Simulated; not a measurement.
# The antisite Br_O in Na3BrO (Pm-3m) at charge +1

How does the lattice of Na3BrO (Pm-3m) respond to Br_O at charge +1, and which states lie at the filling edge? The model is a cell of 60 host atoms with 1 O taken out and 1 Br put in.

Calculated with an electronic-structure code; plane-wave PAW DFT, PBEsol; relaxation and single points of a defect supercell at fixed charge in a uniform background.

## 1. The structure

The cell holds 60 atoms: 36 Na, 13 Br and 11 O. Its edges and angles: a = 10.156 Å, b = 12.847 Å, c = 9.084 Å, α = 90.0°, β = 90.0°, γ = 108.4°. It derives from Na3BrO (space group Pm-3m). Nearest the centre at fractional (0.667, 0.417, 0.750): Br30 at 0.00 Å, Na18 at 2.27 Å, Na9 at 2.27 Å, Na24 at 2.27 Å, Na51 at 2.27 Å, Na20 at 2.27 Å, Na47 at 2.27 Å, Br55 at 3.93 Å. The cell carries charge +1.

The host's dielectric constants go in as inputs: 3.26 for the electrons alone, 9.40 with the ions, from a response run on this crystal (DFPT, PBEsol) at that run's own cell.

The cell's shortest repeat is 9.1 Å.

## 2. Relaxing the atoms, PBEsol

Random displacements of about 0.05 Å break the site symmetry at the start, so that the relaxation can reach a distorted minimum if there is one. Forces are taken at one point at (¼, ¼, ¼). The cell holds 1 electron fewer than the neutral one, with a uniform background that keeps it neutral on the whole.

qp1.relax/input.yaml

```yaml
crystal:
  lattice:
    - [9.08406599, 4.54203299, 0.0]
    - [-9.08406599, 9.08406599, 0.0]
    - [0.0, 0.0, 9.08406599]
  atoms:
    - { symbol: Na, position: [0.16666667, 0.16666667, 0.25] }
    - { symbol: Na, position: [0.5, 0.0, 0.25] }
    - { symbol: Na, position: [0.83333333, 0.33333333, 0.25] }
    - { symbol: Na, position: [0.16666667, 0.41666667, 0.25] }
    - { symbol: Na, position: [0.5, 0.25, 0.25] }
    - { symbol: Na, position: [0.83333333, 0.08333333, 0.25] }
    - { symbol: Na, position: [0.0, 0.25, 0.0] }
    - { symbol: Na, position: [0.33333333, 0.08333333, 0.0] }
    - { symbol: Na, position: [0.66666667, 0.41666667, 0.0] }
    - { symbol: Br, position: [0.0, 0.0, 0.0] }
    - { symbol: Br, position: [0.33333333, 0.33333333, 0.0] }
    - { symbol: Br, position: [0.66666667, 0.16666667, 0.0] }
    - { symbol: O, position: [0.0, 0.25, 0.25] }
    - { symbol: O, position: [0.33333333, 0.08333333, 0.25] }
    - { symbol: O, position: [0.66666667, 0.41666667, 0.25] }
    - { symbol: Na, position: [0.16666667, 0.16666667, 0.75] }
    - { symbol: Na, position: [0.5, 0.0, 0.75] }
    - { symbol: Na, position: [0.83333333, 0.33333333, 0.75] }
    - { symbol: Na, position: [0.16666667, 0.41666667, 0.75] }
    - { symbol: Na, position: [0.5, 0.25, 0.75] }
    - { symbol: Na, position: [0.83333333, 0.08333333, 0.75] }
    - { symbol: Na, position: [0.0, 0.25, 0.5] }
    - { symbol: Na, position: [0.33333333, 0.08333333, 0.5] }
    - { symbol: Na, position: [0.66666667, 0.41666667, 0.5] }
    - { symbol: Br, position: [0.0, 0.0, 0.5] }
    - { symbol: Br, position: [0.33333333, 0.33333333, 0.5] }
    - { symbol: Br, position: [0.66666667, 0.16666667, 0.5] }
    - { symbol: O, position: [0.0, 0.25, 0.75] }
    - { symbol: O, position: [0.33333333, 0.08333333, 0.75] }
    - { symbol: Br, position: [0.66666667, 0.41666667, 0.75] }
    - { symbol: Na, position: [0.16666667, 0.66666667, 0.25] }
    - { symbol: Na, position: [0.5, 0.5, 0.25] }
    - { symbol: Na, position: [0.83333333, 0.83333333, 0.25] }
    - { symbol: Na, position: [0.16666667, 0.91666667, 0.25] }
    - { symbol: Na, position: [0.5, 0.75, 0.25] }
    - { symbol: Na, position: [0.83333333, 0.58333333, 0.25] }
    - { symbol: Na, position: [0.0, 0.75, 0.0] }
    - { symbol: Na, position: [0.33333333, 0.58333333, 0.0] }
    - { symbol: Na, position: [0.66666667, 0.91666667, 0.0] }
    - { symbol: Br, position: [0.0, 0.5, 0.0] }
    - { symbol: Br, position: [0.33333333, 0.83333333, 0.0] }
    - { symbol: Br, position: [0.66666667, 0.66666667, 0.0] }
    - { symbol: O, position: [0.0, 0.75, 0.25] }
    - { symbol: O, position: [0.33333333, 0.58333333, 0.25] }
    - { symbol: O, position: [0.66666667, 0.91666667, 0.25] }
    - { symbol: Na, position: [0.16666667, 0.66666667, 0.75] }
    - { symbol: Na, position: [0.5, 0.5, 0.75] }
    - { symbol: Na, position: [0.83333333, 0.83333333, 0.75] }
    - { symbol: Na, position: [0.16666667, 0.91666667, 0.75] }
    - { symbol: Na, position: [0.5, 0.75, 0.75] }
    - { symbol: Na, position: [0.83333333, 0.58333333, 0.75] }
    - { symbol: Na, position: [0.0, 0.75, 0.5] }
    - { symbol: Na, position: [0.33333333, 0.58333333, 0.5] }
    - { symbol: Na, position: [0.66666667, 0.91666667, 0.5] }
    - { symbol: Br, position: [0.0, 0.5, 0.5] }
    - { symbol: Br, position: [0.33333333, 0.83333333, 0.5] }
    - { symbol: Br, position: [0.66666667, 0.66666667, 0.5] }
    - { symbol: O, position: [0.0, 0.75, 0.75] }
    - { symbol: O, position: [0.33333333, 0.58333333, 0.75] }
    - { symbol: O, position: [0.66666667, 0.91666667, 0.75] }
  host:
    repeats: [1, 2, 2]
    atoms:
      - { symbol: Na, position: [0.16666667, 0.33333333, 0.5] }
      - { symbol: Na, position: [0.5, 0.0, 0.5] }
      # ... 13 more atoms of the perfect host
total_charge: 1
basis:
  ecutwfc: 420
  xc_grid: 2
hamiltonian:
  xc: pbesol
kpoints:
  mp_grid: { grid: [1, 1, 1], shift: [0.25, 0.25, 0.25] }
scf:
  occupations: { method: fixed }
  max_iter: 60
output:
  forces: true
  charged_corrections:
    epsilon: 3.26
    static_epsilon: 9.4
    defect_position: [0.666667, 0.416667, 0.75]
relax:
  f_tol: 0.02
  max_steps: 80
  random_displacement: { amplitude: 0.05, seed: 342 }
checkpoint:
  write: "../qp1.relax.run"
  compress: false
  write_wavefunctions: true
  write_every: 100000
```

The run is started by

```bash
$ dft run input.yaml --threads 4 --pin off --max-ram 7536MiB --backend cpu --events-out ev --progress --plain --runs-dir out
```

Numbers of over 12 decimals in the logs are rounded to 6 here.

The log of the run:

```text
[... repeated set-up lines and file paths are left out, and long positions are rounded to six places ...]
Engine: dft, aarch64-unknown-linux-gnu
Pseudopotentials: kind: paw
Pseudopotential: Na, paw, valence charge 9, recommended cutoff 420 eV (normal), Na.paw
Pseudopotential: Br, paw, valence charge 7, recommended cutoff 420 eV (normal), Br.paw
Pseudopotential: O, paw, valence charge 6, recommended cutoff 420 eV (normal), O.paw
Functional definition: PBEsol
  exchange = pbesol_x
  correlation = pbesol_c
Crystal: 60 atoms, lattice volume = 1124.429 Å³
Basis set: ecut = 420 eV, 22007 PW (Γ), exchange–correlation on 144×180×128 points (8 copies of the dense FFT grid, shifted against one another)
Bands: 300, of which v1, the nominal top of the filled ones, is band 240 counted from 1 (239 counted from 0)
Symmetry: 1 space group operations
k-points: 1
Non-local potential: Na, projectors of the file, l = 0: 3, l = 1: 2, l = 2: 1
Non-local potential: Br, projectors of the file, l = 0: 2, l = 1: 2, l = 2: 2
Non-local potential: O, projectors of the file, l = 0: 2, l = 1: 2, l = 2: 1
PAW form: soft (Blöchl's): semilocal exchange-correlation on the pseudo side does not see the compensation charge
PAW frozen core: Na, regenerated for the run's functional, and the local potential with it (the file was generated under x = pbe(κ = 0.804, μ = 0.219515), c = pbe(β = 0.066725))
PAW frozen core: Br, regenerated for the run's functional, and the local potential with it (the file was generated under x = pbe(κ = 0.804, μ = 0.219515), c = pbe(β = 0.066725))
PAW frozen core: O, regenerated for the run's functional, and the local potential with it (the file was generated under x = pbe(κ = 0.804, μ = 0.219515), c = pbe(β = 0.066725))
PAW one-centre angular grid: Na, 110 points (default); XC on 64 Gauss nodes
PAW one-centre angular grid: Br, 110 points (default); XC on 64 Gauss nodes
PAW one-centre angular grid: O, 110 points (default); XC on 64 Gauss nodes
Initial density: superposition of atomic densities (neutral atoms scaled as one to the charged cell's electrons: chi_scale 0, normalization atom), corrected by the library's trained network
Initial wavefunctions: pseudopotential atomic-orbital guess
Functional: x = pbesol(κ = 0.804, μ = 0.123457), c = pbesol(β = 0.046)
SCF iter   1: F=—  HF=-94929.864503 eV  |F-HF|=—  |Δ(HF+E_count)|=         —  Δρ=4.59e-3  dr2=2.57e-1  ethr=1.77e-3  ⟨swp⟩=5.0  Hψ=979  notcnv=0  defer=58
preconditioner: auto → Resta (q_TF=auto, 2.367 Å⁻¹)  ε∞=3.0  [insulator: Δε(μ)=2.629 eV  Ē_g=10.920 eV  n_scr=252 (ndim 8)  ℏωp=15.3 eV  f_vac=0.009  ε∞_Penn≈3.0]
SCF iter   2: F=—  HF=-94929.788705 eV  |F-HF|=—  |Δ(HF+E_count)|=   7.58e-2  Δρ=2.06e-3  dr2=7.02e-2  ethr=5.35e-5  ⟨swp⟩=2.0  Hψ=409  notcnv=0  defer=58
SCF iter   3: F=—  HF=-94929.771688 eV  |F-HF|=—  |Δ(HF+E_count)|=   1.70e-2  Δρ=1.19e-3  dr2=2.09e-2  ethr=1.46e-5  ⟨swp⟩=2.0  Hψ=332  notcnv=0  defer=58
SCF iter   4: F=—  HF=-94929.763382 eV  |F-HF|=—  |Δ(HF+E_count)|=   8.31e-3  Δρ=3.33e-4  dr2=1.68e-3  ethr=4.36e-6  ⟨swp⟩=2.0  Hψ=332  notcnv=0  defer=58
SCF iter   5: F=—  HF=-94929.762433 eV  |F-HF|=—  |Δ(HF+E_count)|=   9.49e-4  Δρ=1.79e-4  dr2=3.34e-4  ethr=3.50e-7  ⟨swp⟩=2.0  Hψ=395  notcnv=0  defer=58
SCF iter   6: F=—  HF=-94929.762420 eV  |F-HF|=—  |Δ(HF+E_count)|=   1.29e-5  Δρ=9.33e-5  dr2=9.07e-5  ethr=6.96e-8  ⟨swp⟩=2.0  Hψ=328  notcnv=0  defer=58
SCF iter   7: F=-94929.762421 eV  HF=-94929.762420 eV  |F-HF|=1.05e-6  |Δ(HF+E_count)|=   3.79e-7  Δρ=2.15e-5  dr2=5.33e-6  ethr=2.08e-9  ⟨swp⟩=3.0  Hψ=870  notcnv=0
SCF 1 converged in 7 iterations: F = -94929.762421 eV  dr2 = 5.33e-6
  greatest PAW one-centre occupation: 0.999 electrons in one spin orbital (limit 2), on the Na atom at site 50 (counted from 0), in its partial waves of l = 0
relax step   1: F+E_penalty+E_count = -94929.76242126 eV  Δ(F+E_penalty+E_count) = +0.000e0 eV  max|allowed force component| = 4.229e0 eV/Å  Δτ_max = 0.0000 Å  (7 SCF iters, dr2 threshold 1.00e-5 eV, accepted)
[... the SCF cycles and remarks between the steps are left out from here to the last step ...]
relax step   2: F+E_penalty+E_count = -94932.49988236 eV  Δ(F+E_penalty+E_count) = -2.737e0 eV  max|allowed force component| = 1.495e0 eV/Å  Δτ_max = 0.1990 Å  (7 SCF iters, dr2 threshold 1.00e-4 eV, accepted)
relax step   3: F+E_penalty+E_count = -94933.07426714 eV  Δ(F+E_penalty+E_count) = -5.744e-1 eV  max|allowed force component| = 1.527e-1 eV/Å  Δτ_max = 0.2000 Å  (7 SCF iters, dr2 threshold 1.00e-4 eV, accepted)
relax step   4: F+E_penalty+E_count = -94933.10713285 eV  Δ(F+E_penalty+E_count) = -3.287e-2 eV  max|allowed force component| = 3.748e-2 eV/Å  Δτ_max = 0.2000 Å  (8 SCF iters, dr2 threshold 1.46e-6 eV, accepted)
relax step   5: F+E_penalty+E_count = -94933.13876459 eV  Δ(F+E_penalty+E_count) = -3.163e-2 eV  max|allowed force component| = 3.974e-2 eV/Å  Δτ_max = 0.2000 Å  (10 SCF iters, accepted)
relax step   6: F+E_penalty+E_count = -94933.13062935 eV  Δ(F+E_penalty+E_count) = +8.135e-3 eV  max|allowed force component| = 1.241e-1 eV/Å  Δτ_max = 0.1952 Å  (10 SCF iters, rejected (line search))
relax step   7: F+E_penalty+E_count = -94933.14720466 eV  Δ(F+E_penalty+E_count) = -8.440e-3 eV  max|allowed force component| = 2.631e-2 eV/Å  Δτ_max = 0.0976 Å  (8 SCF iters, accepted)
relax step   8: F+E_penalty+E_count = -94933.15136301 eV  Δ(F+E_penalty+E_count) = -4.158e-3 eV  max|allowed force component| = 6.979e-3 eV/Å  Δτ_max = 0.0933 Å  (8 SCF iters, accepted)
relax step   9: F+E_penalty+E_count = -94933.15280046 eV  Δ(F+E_penalty+E_count) = -1.437e-3 eV  max|allowed force component| = 4.867e-2 eV/Å  Δτ_max = 0.1466 Å  (8 SCF iters, accepted)
relax step  10: F+E_penalty+E_count = -94933.15411753 eV  Δ(F+E_penalty+E_count) = -1.317e-3 eV  max|allowed force component| = 2.735e-2 eV/Å  Δτ_max = 0.0275 Å  (7 SCF iters, accepted)
relax step  11: F+E_penalty+E_count = -94933.15590548 eV  Δ(F+E_penalty+E_count) = -1.788e-3 eV  max|allowed force component| = 3.787e-3 eV/Å  Δτ_max = 0.0357 Å  (7 SCF iters, accepted)
relax step  12: F+E_penalty+E_count = -94933.15613070 eV  Δ(F+E_penalty+E_count) = -2.252e-4 eV  max|allowed force component| = 1.320e-2 eV/Å  Δτ_max = 0.0731 Å  (8 SCF iters, accepted)
SCF iter   1: F=—  HF=-94933.160357 eV  |F-HF|=—  |Δ(HF+E_count)|=         —  Δρ=9.15e-4  dr2=6.02e-3  ethr=1.22e-5  ⟨swp⟩=5.0  Hψ=606  notcnv=0  defer=58
SCF iter   2: F=—  HF=-94933.158332 eV  |F-HF|=—  |Δ(HF+E_count)|=   2.02e-3  Δρ=4.78e-4  dr2=1.70e-3  ethr=1.25e-6  ⟨swp⟩=2.0  Hψ=491  notcnv=0  defer=58
SCF iter   3: F=—  HF=-94933.157642 eV  |F-HF|=—  |Δ(HF+E_count)|=   6.90e-4  Δρ=2.69e-4  dr2=7.59e-4  ethr=3.54e-7  ⟨swp⟩=2.0  Hψ=480  notcnv=0  defer=58
SCF iter   4: F=—  HF=-94933.157494 eV  |F-HF|=—  |Δ(HF+E_count)|=   1.48e-4  Δρ=3.35e-5  dr2=1.17e-5  ethr=1.58e-7  ⟨swp⟩=2.0  Hψ=327  notcnv=0  defer=56
SCF iter   5: F=—  HF=-94933.156475 eV  |F-HF|=—  |Δ(HF+E_count)|=   1.02e-3  Δρ=1.29e-5  dr2=1.46e-6  ethr=2.44e-9  ⟨swp⟩=2.0  Hψ=480  notcnv=0  defer=56
SCF iter   6: F=—  HF=-94933.156476 eV  |F-HF|=—  |Δ(HF+E_count)|=   9.07e-7  Δρ=1.41e-5  dr2=2.06e-6  ethr=3.05e-10  ⟨swp⟩=2.0  Hψ=434  notcnv=0  defer=56
SCF iter   7: F=-94933.156476 eV  HF=-94933.156476 eV  |F-HF|=2.50e-8  |Δ(HF+E_count)|=   3.67e-7  Δρ=1.48e-6  dr2=1.77e-8  ethr=2.08e-11  ⟨swp⟩=3.0  Hψ=872  notcnv=0
SCF 13 converged in 7 iterations: F = -94933.156476 eV  dr2 = 1.77e-8
relax step  13: F+E_penalty+E_count = -94933.15647559 eV  Δ(F+E_penalty+E_count) = -3.449e-4 eV  max|allowed force component| = 1.666e-2 eV/Å  Δτ_max = 0.0267 Å  (7 SCF iters, accepted)
NSCF: frozen V_eff on 1 k-points
the band table was solved once a step of the walk had ended and its energy, with any forces and stress, was formed, with the checks that follow a solve (1268 applications of the Hamiltonian). They found nothing against the state; [...]
SCF converged after 7 iterations
Free energy (F): -94933.156476 eV
Harris-Foulkes:  -94933.156476 eV  (|F-HF|=2.50e-8)
Internal energy: -94933.156476 eV  (E = F + TS)
E sigma→0 (E₀):  -94933.156476 eV
Fermi energy:    3.719158 eV
--- Per-component energies (eV) ---
  E_band       = -7520.306421
  E_kinetic    = 8028.959441
  E_local      = -53869.320562  (includes V_loc(G=0)·N_el)
  E_nonlocal   = 5629.194906
  E_hartree    = 19411.001607
  E_xc         = -5607.732137
  E_vxc        = -4198.004987  (∫ρ·V_xc dr)
  E_paw        = -39428.391371  (= ΣΔE_a)
  E_vpaw       = -1933.163408  (= ΣTr[D̂ρ^β])
  E_aug_tail   = 0.025731  (compensation charges beyond the density's cutoff)
  E_ewald      = -29100.450747
  E_core_change = 3.556657  (= ΣΔE_core)
  E_smearing   = -0.000000  (= −TS)
  E_closure    = -0.000000  (closes the sum)
  E_deformation_potential = 11.567722  (in the stress; not in F)
  Σ components = -94933.156476   (vs F -94933.156476, Δ=0.00e0)
--- Forces (eV/Å), atoms counted from 1 ---
  atom   1  Na    -0.00034824    -0.00079106     0.00036948
  atom   2  Na     0.00049680    -0.00106420    -0.00115890
  [... 6 atoms left out ...]
  atom   9  Na     0.00046067     0.00013810    -0.00704544
  [... 8 atoms left out ...]
  atom  18  Na    -0.00505970     0.00071810     0.00202068
  [... 1 atom left out ...]
  atom  20  Na     0.00088891     0.00528796     0.00094853
  [... 3 atoms left out ...]
  atom  24  Na     0.00175971     0.00006600    -0.00624630
  [... 5 atoms left out ...]
  atom  30  Br     0.01666254    -0.01228302     0.00975571
  [... 9 atoms left out ...]
  atom  40  Br     0.00360518    -0.00125356    -0.00001682
  [... 1 atom left out ...]
  atom  42  Br    -0.00339662     0.00106109     0.00209294
  [... 4 atoms left out ...]
  atom  47  Na    -0.01019080    -0.00103277    -0.00094434
  [... 3 atoms left out ...]
  atom  51  Na     0.00114913     0.00346350     0.00103784
  [... 3 atoms left out ...]
  atom  55  Br    -0.00147881    -0.00331276    -0.00069460
  [... 5 atoms left out ...]
  max |Σ_I F_I| component: 2.67e-5 eV/Å
--- Charged-cell corrections in eV (Makov–Payne, q = +1.000 e, ε = 9.400) ---
  F (periodic)     = -94933.156476  (uncorrected; the corrections below are reported, never added to it)
  E_corr1          = +0.204511  (monopole, q²α_M/2εL)
  F Makov-Payne    = -94932.951964  (F + E_corr1; no measured alignment; for a localised charge, not one spread in a band: unchecked)
  no potential alignment in this run, which stands beside a crystal: run the host's input off dft write-host-input, and read the two finished runs by dft place-levels (neither reads a slab, a wire or a sheet, whose cell leaves a vacuum)
--- Band table (eV) ---
  k-point 0: bands = ["-46.7758", "-46.7731", "-46.7603", "-46.7563", [... 292 left out ...] "11.3602", "11.4223", "11.4508", "11.4866"]
--- Relaxed structure (13 steps of the walk, 12 accepted, 0 SCFs on fresh bases) ---
  F+E_penalty+E_count = -94933.15647559 eV   max|allowed force component| = 1.666e-2 eV/Å
  atoms:
    - { symbol: Na, position: [0.170515, 0.166407, 0.243992] }
    - { symbol: Na, position: [0.502657, 0.000916, 0.249158] }
    [... 6 atoms left out ...]
    - { symbol: Na, position: [0.634539, 0.372630, 0.029471] }
    [... 8 atoms left out ...]
    - { symbol: Na, position: [0.854784, 0.316511, 0.737394] }
    [... 1 atom left out ...]
    - { symbol: Na, position: [0.478153, 0.227044, 0.709294] }
    [... 3 atoms left out ...]
    - { symbol: Na, position: [0.699053, 0.460992, 0.471045] }
    [... 5 atoms left out ...]
    - { symbol: Br, position: [0.666707, 0.416947, 0.750106] }
    [... 9 atoms left out ...]
    - { symbol: Br, position: [-0.005448, 0.493972, -0.004759] }
    [... 1 atom left out ...]
    - { symbol: Br, position: [0.661211, 0.665950, -0.004348] }
    [... 4 atoms left out ...]
    - { symbol: Na, position: [0.478796, 0.517034, 0.762893] }
    [... 3 atoms left out ...]
    - { symbol: Na, position: [0.855357, 0.606525, 0.790845] }
    [... 3 atoms left out ...]
    - { symbol: Br, position: [-0.001897, 0.499351, 0.505717] }
    [... 5 atoms left out ...]
```

Elapsed: 3.3 min, on 4 threads of Arm Neoverse V1, shared host; peak memory 2 GiB; 13 min of CPU time.

The steps of the relaxation:

```csv
step,energy less that of the first step (eV),largest force component (eV/Å)
1,0.0000,4.2293
2,-2.7375,1.4951
3,-3.3118,0.1527
4,-3.3447,0.0375
5,-3.3763,0.0397
6,-3.3682,0.1241
7,-3.3848,0.0263
8,-3.3889,0.0070
9,-3.3904,0.0487
10,-3.3917,0.0274
11,-3.3935,0.0038
12,-3.3937,0.0132
13,-3.3941,0.0167
```

Relaxation step 6 was tried and not accepted.

The atoms that moved most (Å, from the sites as typed, ahead of the random displacement, the mean shift of all atoms taken out):

```csv
atom,dx,dy,dz,length
Na24,-0.108,0.548,-0.265,0.618
Na9,0.108,-0.548,0.266,0.618
Na20,0.010,-0.309,-0.372,0.484
Na51,-0.011,0.309,0.369,0.482
Na18,0.348,-0.057,-0.116,0.371
Na47,-0.347,0.057,0.115,0.370
Na5,-0.003,-0.016,0.352,0.353
Na36,0.003,0.015,-0.352,0.352
```

The largest force component ends at 0.0167 eV/Å, within the tolerance of 0.02 eV/Å. The energy fell by 3.39 eV, counted from the randomly displaced start.

Neighbours of Br30 at the end:

```csv
atom,distance (Å)
Na24,2.596
Na9,2.599
Na51,2.605
Na20,2.608
Na47,2.619
Na18,2.624
Br26,3.863
Br40,3.865
Br11,3.888
Br55,3.889
Br42,3.915
Br27,3.919
```

(Part 1 of 2 ends here.)

[Logs are printed without paths, hosts, clocks, repeated set-up lines and the standing remarks that a program may print on its own settings, such as how far it seeks lower states.]

[Hosts, paths, dates, database ids (printed as entryN), source tags and the programs' standing remarks are cut or masked in the printed files.]

[A defect's name tells the site on which it was built; relaxed atoms can leave that site.]

[For some hosts the program warned that the k-mesh of the response run may be too coarse for force constants and the static dielectric constant; such warnings are not shown here.]
